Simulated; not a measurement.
# CaO (Fm-3m): V_O, q = −1, part 2 of 2

One charge state (−1) of a vacancy in CaO (Fm-3m), run in a cell of 54 host atoms with 1 O taken out.

Plane-wave PAW DFT, r2SCAN; relaxation and single points of a defect supercell at fixed charge in a uniform background.

So far: Starting point; Relaxing the atoms, r2SCAN.

### Step 3. Levels and charges at this geometry

Level of this step: plane-wave PAW DFT, r2SCAN; single point of a charged defect supercell on the structure relaxed with r2SCAN; PAW set soft_1.

The relaxed structure is kept and the sampling changed to a 2×2×2 shifted mesh. This run also reports how far each state near the gap is spread, and the spin density at the nuclei.

The sampling is now a 2×2×2 shifted mesh.

qm1_M1.point/input.yaml reads:

```yaml
crystal:
  checkpoint: "../qm1_M1.relax.run"
  host: checkpoint
total_charge: -1
basis:
  ecutwfc: 500
  xc_grid: 2
hamiltonian:
  xc: r2scan
  pseudopotentials: { kind: paw, paw: { folder: soft_1 } }
kpoints:
  mp_grid: { grid: [2, 2, 2], shift: [0.5, 0.5, 0.5] }
magnetization:
  spin_polarized: true
  initial_magnetization: 1
  spin_locking: { lock_magnetization: hard }
scf:
  occupations: { method: fermi_dirac, width: 0.01 }
  max_iter: 60
output:
  forces: true
  eigenvalues: true
  charged_corrections:
    epsilon: 3.85
    static_epsilon: 16.67
    defect_position: [0.5, 0.5, 0.5]
  eigenstates: { localisation: true }
  populations: true
  efg: {}
  band_densities: [{ bands: [v1, v1] }, { bands: [c1, c1] }]
  write_density: true
  write_potential: true
  volumetric_format: npy
  elf: true
checkpoint:
  read: "../qm1_M1.relax.run"
  write: "../qm1_M1.point.run"
  compress: false
  write_wavefunctions: false
  write_every: 100000
```

Launch:

```sh
$ dft run input.yaml --threads 4 --pin off --max-ram 15073MiB --backend cpu --events-out ev --progress --plain --runs-dir out
```

Numbers of over 12 decimals in the logs are rounded to 6 here.

What it wrote:

```text
[...]
crystal.checkpoint: the structure is that of <dir>, a `relax` run, at its step 5: its result, under r2scan at a charge of -1 e; 53 atoms read, 0 with a starting moment; crystal.structure_sha256 for this input is
[...]
Crystal: 53 atoms, lattice volume = 711.349 Å³
Basis set: ecut = 500 eV, 18149 PW (Γ), exchange–correlation on 150×150×150 points (8 copies of the dense FFT grid, shifted against one another)
Bands: 267, of which v1, the nominal top of the filled ones, is band 214 counted from 1 (213 counted from 0)
Symmetry: 1 space group operations
[...]
k-points: 4 of 8 (time reversal used)
[...]
Stability of the state it starts from, as read at its close in the collinear treatment: not read, because the mixer in use, unlike msr1, does not test its closes by its own steps (another_mixer); its run was given moments
Starting moments: Σ|m| = 1 μB on 53 of 53 sites; this step starts from the density that it was given
[...]
SCF iter  12: F=-64054.177200 eV  HF=-64054.177200 eV  |F-HF|=3.30e-8  |Δ(HF+E_count)|=   2.24e-8  Δρ=1.27e-6 (↑1.27e-6 ↓1.27e-6)  dr2=7.65e-8  dr2_τ=8.04e-10  dr2_m=4.06e-10  M=1.000 μB ∫|m|=1.127 μB  ethr=2.34e-11  ⟨swp⟩=18.0  Hψ=15834  notcnv=0
SCF 1 converged in 12 iterations: F = -64054.177200 eV  dr2 = 7.65e-8
[...]
this state was not tested for a lower state beside it, because the mixer in use, unlike msr1, does not test its closes by its own steps (another_mixer; see scf.mixing.algorithm and scf.lower_state_search)
SCF converged after 12 iterations
Magnetization: 1.0000 μB (214.0000 up, 213.0000 down)
Absolute magnetization: 1.1279 μB (∫|ρ↑−ρ↓|, with the PAW one-centre terms)
[...]
Per-site moments (μB) at R_I (Å): [(0.014358, 0.970163), (-0.000824623, 0.974053), (0.014131, 0.970751), [... 50 left out ...]
Free energy (F): -64054.177200 eV
[...]
Internal energy: -64054.173518 eV  (E = F + TS)
E sigma→0 (E₀):  -64054.175359 eV
Entropy (-TS):   -0.003682 eV (-0.069 meV/atom)
Fermi energy:    12.363941 (↑ 12.467499, ↓ 11.740982) eV
[...]
--- Forces (eV/Å), atoms counted from 1 ---
  atom   1  Ca    -0.00138904    -0.03383758     0.02193042
  atom   2  O     -0.01689523     0.02838923    -0.02230657
  [... 9 atoms left out ...]
  atom  12  O      0.01131266    -0.00235087    -0.01261397
  [... 3 atoms left out ...]
  atom  16  O      0.00332111    -0.02656071     0.04195801
  [... 11 atoms left out ...]
  atom  28  Ca     0.01335515     0.02642911     0.05614368
  atom  29  O      0.01541985     0.01224116    -0.01846319
  [... 2 atoms left out ...]
  atom  32  Ca     0.02663156     0.11722321    -0.04255833
  atom  33  O      0.01694365    -0.04823357     0.06355575
  atom  34  Ca    -0.07480461    -0.05836484     0.01020977
  [... 9 atoms left out ...]
  atom  44  Ca     0.07110733    -0.03099378     0.06523544
  [... 1 atom left out ...]
  atom  46  Ca    -0.01187377    -0.07220233    -0.03545109
  [... 3 atoms left out ...]
  atom  50  Ca    -0.05250589     0.03268692    -0.09756552
  [... 3 atoms left out ...]
  max |Σ_I F_I| component: 6.82e-2 eV/Å
--- PAW observables at the nuclei: V_zz in 10²¹ V/m², potentials from the cell's mean, atoms counted from 1 ---
  [... 22 lines on atoms farther from the defect left out ...]
  atom  12  O  V_zz =    +0.103238   η = 0.6565   by run symmetry: allowed
            electrostatic potential = -625.247516 V   contact ρ = 2155.084107 e/Å³   contact ρ_s (e/Å³): all electrons -0.011103, valence -0.015782
  [... 6 lines on atoms farther from the defect left out ...]
  atom  16  O  V_zz =    +0.073334   η = 0.2290   by run symmetry: allowed
[...]
atom  28  Ca V_zz =    +0.565763   η = 0.1378   by run symmetry: allowed
[...]
atom  29  O  V_zz =    +0.126653   η = 0.2132   by run symmetry: allowed
[...]
atom  32  Ca V_zz =    +0.606523   η = 0.0515   by run symmetry: allowed
[...]
atom  33  O  V_zz =    +0.085901   η = 0.8586   by run symmetry: allowed
[...]
atom  34  Ca V_zz =    +0.595329   η = 0.1391   by run symmetry: allowed
[...]
atom  44  Ca V_zz =    +0.576404   η = 0.1314   by run symmetry: allowed
[...]
atom  46  Ca V_zz =    +0.508206   η = 0.1238   by run symmetry: allowed
[...]
atom  50  Ca V_zz =    +0.603931   η = 0.0444   by run symmetry: allowed
[...]
--- Charged-cell corrections in eV (Makov–Payne, q = -1.000 e, ε = 3.850 of the electrons, 16.670 with the ions) ---
[...]
E_corr1          = +0.605071  (monopole, q²α_M/2εL)
  F Makov-Payne    = n/a  (the rows are of the electrons' constant alone; dft place-levels tells what screens the charge)
[...]
--- Band table (eV; the first three rows and the last of 8) ---
[...]
[... further k-points left out ...]
--- Löwdin populations: 53 sites ---
  site symbol       q [e]    m [muB]
     0     Ca      8.3302     0.0010
     1      O      7.3737    -0.0019
  [... 9 atoms left out ...]
    11      O      7.3820    -0.0019
  [... 3 atoms left out ...]
    15      O      7.3806    -0.0019
  [... 11 atoms left out ...]
    27     Ca      8.4752     0.0017
    28      O      7.3815    -0.0022
  [... 2 atoms left out ...]
    31     Ca      8.4724     0.0009
    32      O      7.3811    -0.0022
    33     Ca      8.4738     0.0012
  [... 9 atoms left out ...]
    43     Ca      8.4743     0.0015
  [... 1 atom left out ...]
    45     Ca      8.4751     0.0018
  [... 3 atoms left out ...]
    49     Ca      8.4730     0.0010
  [... 3 atoms left out ...]
  spilling = 0.021917 (of n_electrons = 427.000000)
--- Band densities, each state counted as filled ---
  window                                       electrons  max residual (eV)  cut levels
  bands: [v1, v1]                    1.000000 + 1.000000             1.2e-4           0
  bands: [c1, c1]                    1.000000 + 1.000000             1.5e-4           0
```

Wall time 4.3 min (4 threads of Arm Neoverse V2, shared host); peak memory 5.1 GiB; 17 min of CPU time.

In the SCF lines HF is the Harris–Foulkes energy and dr2 the Hartree energy of the density residual, in eV; the loop may stop once dr2 is under the threshold and the program's other checks hold. Hψ counts applications of the Hamiltonian.

Under r2SCAN at a 2×2×2 shifted mesh the largest force component on this structure is 0.12 eV/Å, so it isn't at rest in these settings.

From eigenstates.tsv, first k-point; energies on the run's zero. The participation number counts the atoms that a state is spread over, of 53; bands count from 0.

| spin | band | energy (eV) | occupation | participation | largest share on | share |
| --- | --- | --- | --- | --- | --- | --- |
| down | 207 | 7.393 | 1.00 | 24.3 | O16 | 0.06 |
| down | 208 | 7.397 | 1.00 | 21.6 | O35 | 0.07 |
| down | 209 | 7.517 | 1.00 | 26.1 | O8 | 0.06 |
| down | 210 | 7.658 | 1.00 | 26.5 | O53 | 0.05 |
| down | 211 | 7.659 | 1.00 | 26.5 | O8 | 0.05 |
| down | 212 | 11.158 | 1.00 | 8.3 | Ca28 | 0.14 |
| down | 213 | 12.514 | 0.00 | 45.6 | Ca11 | 0.03 |
| down | 214 | 12.526 | 0.00 | 45.6 | Ca11 | 0.03 |
| down | 215 | 12.536 | 0.00 | 45.3 | Ca1 | 0.03 |
| down | 216 | 13.009 | 0.00 | 44.5 | Ca1 | 0.03 |
| down | 217 | 13.017 | 0.00 | 44.4 | Ca1 | 0.03 |
| up | 208 | 7.397 | 1.00 | 21.5 | O35 | 0.07 |
| up | 209 | 7.516 | 1.00 | 26.2 | O8 | 0.06 |
| up | 210 | 7.660 | 1.00 | 26.5 | O53 | 0.05 |
| up | 211 | 7.660 | 1.00 | 26.4 | O8 | 0.05 |
| up | 212 | 11.142 | 1.00 | 8.4 | Ca28 | 0.14 |
| up | 213 | 12.460 | 0.68 | 45.6 | Ca11 | 0.03 |
| up | 214 | 12.479 | 0.23 | 45.6 | Ca11 | 0.03 |
| up | 215 | 12.491 | 0.09 | 45.3 | Ca1 | 0.03 |
| up | 216 | 12.957 | 0.00 | 44.5 | Ca1 | 0.03 |
| up | 217 | 12.971 | 0.00 | 44.5 | Ca1 | 0.03 |
| up | 218 | 12.980 | 0.00 | 43.7 | Ca11 | 0.03 |

Löwdin populations of the atoms near the centre, and their excess over far atoms of the same element, which can also hold differences between inequivalent host sites (the log counts sites from 0):

| atom | distance from the centre (Å) | electrons | excess |
| --- | --- | --- | --- |
| Ca34 | 2.40 | 8.474 | 0.143 |
| Ca28 | 2.41 | 8.475 | 0.144 |
| Ca46 | 2.41 | 8.475 | 0.144 |
| Ca50 | 2.41 | 8.473 | 0.142 |
| Ca32 | 2.41 | 8.472 | 0.141 |
| Ca44 | 2.41 | 8.474 | 0.143 |
| O33 | 3.34 | 7.381 | 0.006 |
| O16 | 3.34 | 7.381 | 0.006 |

The atoms' spheres hold 0.35 of the 1 μB, none over 0.02 μB.

Contact couplings A = (2/3) μ0 ge μB gN μN ρs / (2S h), for each element's most abundant magnetic isotope:

```csv
atom,isotope,distance from the centre (Å),contact spin density (e/Å³),A (MHz)
Ca11,43Ca,5.28,-0.0375,1.7
Ca38,43Ca,5.28,-0.0370,1.6
Ca30,43Ca,5.28,-0.0368,1.6
Ca42,43Ca,5.28,-0.0362,1.6
Ca23,43Ca,5.28,-0.0358,1.6
Ca1,43Ca,7.08,-0.0354,1.6
Ca15,43Ca,5.28,-0.0354,1.6
Ca3,43Ca,5.28,-0.0351,1.6
Ca13,43Ca,5.27,-0.0350,1.6
Ca7,43Ca,5.27,-0.0350,1.6
```

Valence density in the ac plane at fractional y = 0.500, through the centre, with atoms of O within 0.45 Å of it. It is the smooth field of the valence electrons, not physical close to the nuclei.

Ten steps, logarithmic in the rise over the least value, from '0' (0.1 e/Å³) to '9' (7.0 e/Å³), each cell a mean:
```
0122100000012110000012210000
1245431000135542000134542100
0357874100247875200136886310
0258997410147998520036998630
0136898520025898631014799741
0013566420002466531001467642
0000233310000123321000123321
0000001100000000100000000110
0122100000000000000012210000
0245431000001100000134542100
0357864100011111000136886310
0258997310001111100036998630
0136898520001111100014799741
0013576420000011100001467642
0000233310000000000000123321
0000001100000000000000000110
0122100000012100000012210000
0245431000134532000134542100
0357874100247875200136886310
0258997410147998510036998630
0136898520025898630014799741
0013566420002566531001467642
0000233310000133321000123321
0000001100000001100000000110
```
Columns run along a (10.0 Å), rows up along c (10.0 Å). Atoms in or near the plane, at fractional coordinates: O at (0.17, 0.17), O at (0.17, 0.50), O at (0.17, 0.83), O at (0.50, 0.17), O at (0.50, 0.83), O at (0.83, 0.17), O at (0.83, 0.50), O at (0.83, 0.83).

ELF in the ac plane at fractional y = 0.500, through the centre, with atoms of O within 0.45 Å of it. It is the smooth field of the valence electrons, not physical close to the nuclei.

Ten even steps from '0' (0.03) to '9' (1.00), each cell a mean:
```
0133200000123210000023310000
0467751000267763000157764100
0477776200378777300168777510
0377457610167547730157646740
0157667730037767851026766862
0014778740003678751002678762
0000355520000245531000145541
0000001100000001100000000110
0123200000134310000023210000
0467751000378873000157764100
0477776200489998400168777510
0377457510279999840157646740
0157657730048999961026766762
0014778740004899962002578863
0000356520000357641000145542
0000001100000011210000000110
0133200000123210000023210000
0467751000267752000157764100
0577776200378777300168777510
0377457610267547730157646740
0157667730037757851026766762
0014778740003678751002677862
0000355520000245531000145542
0000001100000001100000000110
```
Columns run along a (10.0 Å), rows up along c (10.0 Å). Atoms in or near the plane, at fractional coordinates: O at (0.17, 0.17), O at (0.17, 0.50), O at (0.17, 0.83), O at (0.50, 0.17), O at (0.50, 0.83), O at (0.83, 0.17), O at (0.83, 0.50), O at (0.83, 0.83).

Electrostatic potential energy in the ac plane at fractional y = 0.500, through the centre, with atoms of O within 0.45 Å of it. With pseudopotentials it is smooth inside the atoms' cores, unlike the true potential.

Ten even steps from '0' (-28 eV) to '9' (14 eV), each cell a mean:
```
9999999889999999889999999989
9998899889998899989999899988
9973259999994248999996237999
9982005999994002899996001799
9996102899998301699999400499
9899856999999865899999965799
9889999999989999999888999999
9999999999999999999999999999
9999999999999999999999999989
9998899999999999999999899988
9983259999999999999996236999
9982005999999999999997001699
9996102899999999999999400499
9999755999999999999999975699
9889999999999999999989999999
9999999999999999999999999999
9999999889999999999999999989
9998899989998899999999899988
9983259999994248999996236999
9982005999994002899996001699
9996102899998201699999400499
9999856999899865899999965699
9889999999889999999888999999
9999999999999999999999999999
```
Columns run along a (10.0 Å; values clipped at the 3rd and 97th percentile), rows up along c (10.0 Å). Atoms in or near the plane, at fractional coordinates: O at (0.17, 0.17), O at (0.17, 0.50), O at (0.17, 0.83), O at (0.50, 0.17), O at (0.50, 0.83), O at (0.83, 0.17), O at (0.83, 0.50), O at (0.83, 0.83).

From the caveats of place-levels on the r2SCAN run of this state at a 2×2×2 shifted mesh, each cut to its opening words:

- charge −1 (1 μB): it parts from the run at its places by a charge that spreads by about 4 Å along one vector (1.4 Å or more is wide), by its potential at epsilon 3.85, taken for [...]
- charge −1 (1 μB): a band-filling correction moves a carrier to the host's band edge, which changes its energy by -0.343 eV
- charge −1 (1 μB): its alignment with the host at atomic sites is doubtful: the cell is too small to show whether the defect's potential has decayed: take a larger one
- charge −1 (1 μB): its moments are held at its close (magnetization.spin_locking), by a field of 0.100 eV a Bohr magneton, and its energy and levels are of the state that this [...]
- charge −1 (1 μB): flagged: stability check not made

### Step 4. What came out

| Quantity | Value |
| --- | --- |
| charge | −1 |
| total moment | 1.00 μB, locked in the input |
| energy gained in the first finished relaxation of this state as set up | 0.66 eV, from the randomly displaced start |
| largest displacement from the ideal sites | 0.05 Å |
| atoms nearest to the centre | Ca 2.40, Ca 2.41, Ca 2.41, Ca 2.41, Ca 2.41, Ca 2.41 Å |
| states at the filling edge | filled in part |

**Reading.** At charge −1 the cell relaxes by 0.66 eV from its start (a figure that depends in part on that start) in its first finished relaxation; after the last one (r2SCAN) atoms stand up to 0.05 Å from the ideal sites. place-levels (r2SCAN) holds charge −1 at 1 μB, and puts (0/−1) at 4.21 eV (with band filling) above the valence top, with a gap of 4.18 eV. The energy fell by 0.665 eV from the randomly displaced start; against the sites as typed, Ca32 ends farthest off, by 0.05 Å, once the mean shift is taken out. Against a neutral run at the same places, place-levels reads the difference in charge as wide (3.95 Å where it is widest against the cell, wide from 1.42 Å); the carrier so read can be that of either run. Under r2SCAN at a 2×2×2 shifted mesh, some levels at the filling edge are filled in part, under a smearing of 0.01 eV. Under r2SCAN at a 2×2×2 shifted mesh, the place-levels run that reads this state adds a band-filling term of -0.34 eV, which it does where it finds carriers beyond a band edge of the host. Under r2SCAN the spin or a carrier reads as spread out; as far as it is, those hyperfine couplings shrink as the cell grows and aren't those of a centre alone. Limits: r2SCAN makes the gap too small and tends to spread out bound carriers; force components of up to 0.12 eV/Å remain in a run at the final settings.

[Logs are printed without paths, hosts, clocks, repeated set-up lines and the standing remarks that a program may print on its own settings, such as how far it seeks lower states.]

[Hosts, paths, dates, database ids (printed as entryN), source tags and the programs' standing remarks are cut or masked in the printed files.]

[A defect's name tells the site on which it was built; relaxed atoms can leave that site.]

[For some hosts the program warned that the k-mesh of the response run may be too coarse for force constants and the static dielectric constant; such warnings are not shown here.]
